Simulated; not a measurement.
# KI (Pm-3m): from the cell to its phonons, part 2 of 3

Task: relax KI (Pm-3m), then find its harmonic phonons.

DFT LDA, scalar-relativistic, plane waves, PAW; PAW set soft_1.

So far. Step 3 (Bringing the structure to rest): Little changed from the start: no atom moved by 0.005 Å and no cell edge by 0.1 %. The relaxed cell has a = 4.121 Å (conventional setting).

## 4. Relaxing to small forces for the phonons

Phonons need a cell at rest on their own settings, so the relaxation is repeated with tight tolerances on forces and stress, using the mesh and the filling of the phonon run that follows.

The input, input.yaml:

```yaml
crystal:
  lattice:
    - [4.1212984288, 0.0, 0.0]
    - [0.0, 4.1212984288, 0.0]
    - [0.0, 0.0, 4.1212984288]
  atoms:
    - { symbol: K, position: [0.0, 0.0, 0.0] }
    - { symbol: I, position: [0.5, 0.5, 0.5] }
kpoints:
  mp_grid: { grid: [8, 8, 8] }
hamiltonian:
  xc: lda
  pseudopotentials: { kind: paw, paw: { folder: soft_1 }, xc_functional: pbe }
scf:
  occupations: { method: fixed }
output:
  forces: true
  stress: true
  eigenvalues: true
  write_density: true
  write_potential: true
  elf: true
  volumetric_format: npy
relax:
  adjacent_minimum: "off"
  f_tol: 0.001
  max_steps: 60
  cell: { stress_tol: 0.01 }
```

Launch:

```bash
$ dft run input.yaml --threads 4 --pin off --max-ram 10240MiB --backend cpu --events-out ev --progress --plain --runs-dir out
```

Numbers of over 12 decimals in the logs are rounded to 6 here.

Log:

```text
[...]
Crystal: 2 atoms, lattice volume = 70.001 Å³
Basis set: ecut = 420 eV, 1357 PW (Γ)
Bands: 17, of which v1, the nominal top of the filled ones, is band 13 counted from 1 (12 counted from 0)
Symmetry: 48 space group operations
[...]
k-points: 35 of 512
[...]
k-point 34: bands = [... 9 lower, -6.0075, 2.8036, 2.8036, 2.8036, 10.3878, 10.3878, 10.3878, 13.9785]
--- Relaxed structure (1 steps of the walk, 1 accepted, 1 SCFs on fresh bases) ---
[...]
cell:  # Å, volume = 70.0007 Å³
    - [4.1212984288, 0.0, 0.0]
    - [0.0, 4.1212984288, 0.0]
    - [0.0, 0.0, 4.1212984288]
  atoms:
    - { symbol: K, position: [0.0, 0.0, 0.0] }
    - { symbol: I, position: [0.5, 0.5, 0.5] }
[key lines of the parts left out:]
SCF converged after 6 iterations
Free energy (F): -8855.113114 eV
Fermi energy:    4.893673 eV
P = ⅓ Tr σ = -0.0099 GPa (-0.099 kbar)
```

Wall time 1.8 s (4 threads of Arm Neoverse V1, shared host); peak memory 0.41 GiB; 6.3 s of CPU time.

Little changed from the start: no atom moved by 0.005 Å and no cell edge by 0.1 %.

This step gave:

```yaml
pressure: -0.009901 GPa
direct_gap_on_mesh: 3.533 eV
```

Valence density in the ac plane at fractional y = 0.000, with atoms of K within 0.2 Å of it. It is the smooth field of the valence electrons, not physical close to the nuclei.

Values in e/Å³, 14 rows by 14 columns, each cell a mean:
```
4.1 3.6 1.7 0.6 0.1 0.0 0.0 0.0 0.0 0.0 0.2 0.8 2.5 3.8
2.9 2.3 1.0 0.4 0.1 0.0 0.0 0.0 0.0 0.0 0.1 0.5 1.5 2.5
0.9 0.7 0.3 0.1 0.0 0.0 0.0 0.0 0.0 0.0 0.1 0.2 0.5 0.8
0.3 0.2 0.1 0.1 0.0 0.0 0.0 0.0 0.0 0.0 0.0 0.1 0.1 0.2
0.1 0.0 0.0 0.0 0.0 0.0 0.0 0.0 0.0 0.0 0.0 0.0 0.0 0.0
0.0 0.0 0.0 0.0 0.0 0.0 0.1 0.1 0.1 0.0 0.0 0.0 0.0 0.0
0.0 0.0 0.0 0.0 0.0 0.0 0.1 0.1 0.1 0.0 0.0 0.0 0.0 0.0
0.0 0.0 0.0 0.0 0.0 0.0 0.1 0.1 0.1 0.0 0.0 0.0 0.0 0.0
0.0 0.0 0.0 0.0 0.0 0.0 0.0 0.0 0.0 0.0 0.0 0.0 0.0 0.0
0.1 0.1 0.1 0.0 0.0 0.0 0.0 0.0 0.0 0.0 0.0 0.0 0.1 0.1
0.7 0.5 0.2 0.1 0.0 0.0 0.0 0.0 0.0 0.0 0.1 0.1 0.4 0.6
2.0 1.6 0.7 0.2 0.1 0.0 0.0 0.0 0.0 0.0 0.1 0.3 1.0 1.7
3.9 3.3 1.6 0.5 0.1 0.0 0.0 0.0 0.0 0.0 0.2 0.7 2.3 3.6
4.3 3.9 2.0 0.7 0.1 0.0 0.0 0.0 0.0 0.1 0.3 0.9 2.9 4.1
```
Columns run along a (4.1 Å), rows up along c (4.1 Å). Atoms in or near the plane, at fractional coordinates: K at (0.00, 0.00).

ELF in the ac plane at fractional y = 0.000, with atoms of K within 0.2 Å of it. It is the smooth field of the valence electrons, not physical close to the nuclei.

Ten even steps from '_' (0.01) to '@' (0.87), each cell a mean:
```
%%@@@@%%--__________++@@@@@@
@@@@@@**..__________--##@@@@
@@%%**::______________--##@@
**++::__________________--++
____________________________
____________________________
____________________________
____________________________
____________________________
--::____________________..--
%%%%++..______________::**%%
@@@@%%++____________::**@@@@
%%@@@@%%::__________++%%@@@@
**%%@@%%--__________**@@@@%%
```
Columns run along a (4.1 Å), rows up along c (4.1 Å). Atoms in or near the plane, at fractional coordinates: K at (0.00, 0.00).

Electrostatic potential energy in the ac plane at fractional y = 0.000, with atoms of K within 0.2 Å of it. With pseudopotentials it is smooth inside the atoms' cores, unlike the true potential.

Values in eV, 14 rows by 14 columns, each cell a mean:
```
-39 -38 -22  -4   5   7   8   9   8   7   3  -8 -30 -38
-33 -28 -12   0   6   8   9   9   8   7   4  -2 -19 -30
-11  -7   1   5   7   8   9   9   9   8   6   4  -2  -8
  2   3   5   7   8   9  10  10   9   9   8   6   4   3
  7   7   8   8   9  10  10  10  10  10   9   8   7   7
  8   8   9   9  10  10  10  10  10  10   9   9   8   8
  8   9   9   9  10  10  10  10  10  10  10   9   9   9
  8   8   9   9  10  10  10  10  10  10  10   9   9   8
  7   7   8   9   9  10  10  10  10  10   9   8   8   7
  5   5   6   8   9   9  10  10  10   9   8   7   6   5
 -6  -3   2   5   8   9   9   9   9   8   7   5   0  -4
-25 -20  -6   2   6   8   9   9   9   8   5   1 -12 -22
-39 -36 -20  -3   5   7   8   9   8   7   3  -7 -28 -38
-39 -39 -25  -6   5   7   8   8   8   7   2 -11 -33 -39
```
Columns run along a (4.1 Å; values clipped at the 3rd and 97th percentile), rows up along c (4.1 Å). Atoms in or near the plane, at fractional coordinates: K at (0.00, 0.00).

The forces vanish by symmetry and the pressure is -0.010 GPa, within the tolerances set. The cell now holds 35.00 Å³/atom.

## 5. Linear response at the zone centre

The zone centre comes first: it holds the modes that light can see, as far as symmetry allows. The response to a homogeneous field gives the Born charges and the dielectric tensor, and its change with displacement the Raman tensors.

input.yaml, the sections that differ from step 4:

```yaml
output:
  eigenvalues: true
phonons:
  method: dfpt
  dielectric: true
  rigid_motions: translations
  raman: true
# crystal, kpoints, hamiltonian, scf: as in step 4
# relax: removed
```

Log:

```text
[...]
Crystal: 2 atoms, lattice volume = 70.001 Å³
Basis set: ecut = 420 eV, 1357 PW (Γ), exchange–correlation on 60×60×60 points (8 copies of the dense FFT grid, shifted against one another)
Bands: 17, of which v1, the nominal top of the filled ones, is band 13 counted from 1 (12 counted from 0)
Symmetry: 48 space group operations
k-points: 75 of 512 (irreducible under 8 space group operations, time reversal used)
[...]
SCF iter   1: F=—  HF=-8856.382701 eV  |F-HF|=—  |Δ(HF+E_count)|=         —  Δρ=4.63e-2  dr2=3.00e0  ethr=3.10e-3  ⟨swp⟩=4.1  Hψ=5768  notcnv=0  defer=114
[...]
SCF iter   9: F=-8855.113114 eV  HF=-8855.113114 eV  |F-HF|=7.28e-12  |Δ(HF+E_count)|=  3.42e-10  Δρ=1.19e-7  dr2=7.97e-12  ethr=1.00e-12  ⟨swp⟩=12.7  Hψ=9778  notcnv=0
SCF 1 converged in 9 iterations: F = -8855.113114 eV  dr2 = 7.97e-12
[...]
DFPT response loops at Γ: preconditioner auto → none (the input reference at scf.mixing.eps_inf says where Resta's filter doesn't serve); β = 0.50; Broyden in place of MSR1
── the response to a field inside a basis, on 10×10×10 k-points: an SCF that follows is theirs, and a resumed run solves both again ──
Bands: 14, of which v1, the nominal top of the filled ones, is band 13 counted from 1 (12 counted from 0)
k-points: 35 of 1000
[...]
Eigensolver: Dense (35 Hₖ)
SCF iter   1: F=—  HF=-8855.106580 eV  |F-HF|=—  |Δ(HF+E_count)|=         —  Δρ=9.04e-5  dr2=1.23e-6  ethr=1.00e-1
[...]
SCF iter   5: F=-8855.106581 eV  HF=-8855.106581 eV  |F-HF|=9.09e-12  |Δ(HF+E_count)|=  2.02e-10  Δρ=1.41e-7  dr2=1.51e-11  ethr=2.11e-12
SCF 1 converged in 5 iterations: F = -8855.106581 eV  dr2 = 1.51e-11
[...]
SCF converged after 9 iterations
Free energy (F): -8855.113114 eV
[...]
Internal energy: -8855.113114 eV  (E = F + TS)
E sigma→0 (E₀):  -8855.113114 eV
Fermi energy:    4.893674 eV
[...]
--- Band table (eV; the first three rows and the last of 75) ---
  k-point 0: bands = [... 9 lower, -6.7266, 4.4536, 4.4536, 4.4536, 8.2159, 9.1788, 9.1788, 13.2545]
  k-point 1: bands = [... 9 lower, -6.6380, 3.9361, 4.4615, 4.4615, 8.6138, 9.2998, 9.6808, 13.1931]
  k-point 2: bands = [... 9 lower, -6.4459, 3.0228, 4.4802, 4.4802, 9.2894, 9.6569, 10.9225, 13.1282]
  k-point 74: bands = [... 9 lower, -6.0075, 2.8036, 2.8036, 2.8036, 10.3878, 10.3878, 10.3878, 13.9785]
--- Phonons (Γ-DFPT): 2 representative perturbations + reference, on 75 of 512 k-points (Σ response iterations 6) ---
  k mesh reduced under 8 symmetry operations, with k and −k counted as one. Each operation leaves every solved perturbation unchanged. A smaller set is not considered because the run solves the response to a homogeneous field
  ASR residual: 1.014e-5 → 0.000e0 eV/Å²; symmetrization residual: 9.463e-6 eV/Å²
  ASR residual per site (eV/Å²): 9.39e-6 1.01e-5
  Γ frequencies (cm⁻¹): 0.00 0.00 0.00 88.12 88.12 88.12
  ε∞ (high-frequency dielectric tensor):
        3.575312     0.000000     0.000000
        0.000000     3.575312     0.000000
        0.000000     0.000000     3.575312
  ε⁰ (static dielectric tensor: ions relaxed, cell fixed):
        8.123367     0.000000     0.000000
        0.000000     8.123367     0.000000
        0.000000     0.000000     8.123367
  ε⁰ − ε∞ (ionic part):
        4.548055     0.000000    -0.000000
        0.000000     4.548055     0.000000
       -0.000000     0.000000     4.548055
  softest optical mode at Γ: 88.12 cm⁻¹; the repairs (sum rule, projections) moved no ω² at Γ by more than (0.68 cm⁻¹)²
  Born effective charges Z* (e; rows j = field, columns β = displacement):
    site 0:
         1.22541    0.00000    0.00000
         0.00000    1.22541    0.00000
        -0.00000    0.00000    1.22541
    site 1:
        -1.22541   -0.00000    0.00000
        -0.00000   -1.22541   -0.00000
         0.00000    0.00000   -1.22541
  Z* charge neutrality: 9.866e-4 e pre-enforcement
  solved inside a basis spanned on kpoints, on 10×10×10 k-points: ε∞ is read to err by 9.6e-3, Z* by 1.8e-2 e (field_mesh: kpoints solves on kpoints); Z* is corrected for what the basis lacks
  Raman tensors (in the event stream and the table raman_tensors.tsv): an entry may err by 1.3e-3 Å², one of the second-order susceptibility by 1.3e-19 pm/V (basis, points and sum rule); their sum over the sites missed zero by 6.397e-21 Å² ahead of its enforcement
  optical modes at Γ without the LO–TO term, one row a degenerate level:
      ω (cm⁻¹)  modes    IR ((D/Å)²/amu)  static Raman (Å⁴/amu)  depolarisation
         88.12      3             3.4772                 0.0000               —
  optical modes at Γ + LO–TO along q̂ = [1.0000, 0.0000, 0.0000]:
      ω (cm⁻¹)  modes    IR ((D/Å)²/amu)  static Raman (Å⁴/amu)  depolarisation
         88.12      2             2.3181                 0.0000               —
        132.83      1             1.1591                 0.0000               —
  optical modes at Γ + LO–TO along q̂ = [0.0000, 1.0000, 0.0000]:
      ω (cm⁻¹)  modes    IR ((D/Å)²/amu)  static Raman (Å⁴/amu)  depolarisation
         88.12      2             2.3181                 0.0000               —
        132.83      1             1.1591                 0.0000               —
  optical modes at Γ + LO–TO along q̂ = [0.0000, 0.0000, 1.0000]:
      ω (cm⁻¹)  modes    IR ((D/Å)²/amu)  static Raman (Å⁴/amu)  depolarisation
         88.12      2             2.3181                 0.0000               —
        132.83      1             1.1591                 0.0000               —
```

It took 64 s on 4 threads; peak memory 0.88 GiB.

Numbers from this step:

| Quantity | Value |
| --- | --- |
| sum-rule residual before enforcement | 1.01e-5 eV/Å² |
| miss of the charge sum rule | 9.87e-4 e |
| estimated error of the dielectric tensor | 0.009610 |
| estimated error of the Born charges | 0.01808 e |
| point group | m-3m |
| highest optical mode at the zone centre (no LO-TO term) | 88.12 cm⁻¹ |
| lowest optical zone-centre mode | 88.12 cm⁻¹ |
| mean high-frequency dielectric constant | 3.575 |
| largest Born charge (third of the trace) | 1.225 e |
| mean static dielectric constant | 8.123 |
| top of the zone-centre spectrum with the field | 132.8 cm⁻¹ |

Without the LO-TO term. Patterns of degenerate modes are one choice out of their space. Modes at Γ, with each element's share of the kinetic energy:

```tsv
mode	frequency (cm⁻¹)	symmetry	K %	I %
1	0.0	acoustic	24	76
2	0.0	acoustic	24	76
3	0.0	acoustic	24	76
4	88.1	T1u	76	24
5	88.1	T1u	76	24
6	88.1	T1u	76	24
```

Displacements in mode 4 (88.1 cm⁻¹), the largest set to 1:
```
K1   0.00  0.00  1.00
I2   0.00  0.00 -0.31
```

Optical modes at the zone centre, without and with the macroscopic field of the longitudinal modes; each column is sorted by frequency, so a row need not hold one and the same mode. Modes with and without the field, by row:

```tsv
rank among optical modes	no field (cm⁻¹)	q along (1, 0, 0) (cm⁻¹)
1	88.1	88.1
2	88.1	88.1
3	88.1	132.8
```

Born charge (rows field, columns displacement) (e), principal values of the symmetric part by kind of site:

```tsv
atom	atoms with these values	low	middle	high	mean
K1	1	1.23	1.23	1.23	1.23
I2	1	-1.23	-1.23	-1.23	-1.23
```

In full for K1:

```
1.23 0.00 0.00
0.00 1.23 0.00
0.00 0.00 1.23
```

High-frequency dielectric tensor:

```
3.58 0.00 0.00
0.00 3.58 0.00
0.00 0.00 3.58
```

Static dielectric tensor (ions relaxed, fixed cell):

```
8.12 0.00 0.00
0.00 8.12 0.00
0.00 0.00 8.12
```

Transverse modes. Lines of the infrared spectrum (strongest = 100):

```tsv
position (cm⁻¹)	label	relative intensity
88	T1u	100
```

Before it was imposed, the acoustic sum rule was missed by 1.0e-5 eV/Å² and the charge sum rule by 9.9e-4 e. Small misses are needed for a sound result but don't prove that mesh and cutoff are converged. The lowest optical mode is real, 88.1 cm⁻¹.

(Part 2 of 3 ends here.)

[Logs are printed without paths, hosts, clocks, repeated set-up lines and the standing remarks that a program may print on its own settings, such as how far it seeks lower states.]

[Hosts, paths, dates, database ids (printed as entryN), source tags and the programs' standing remarks are cut or masked in the printed files.]
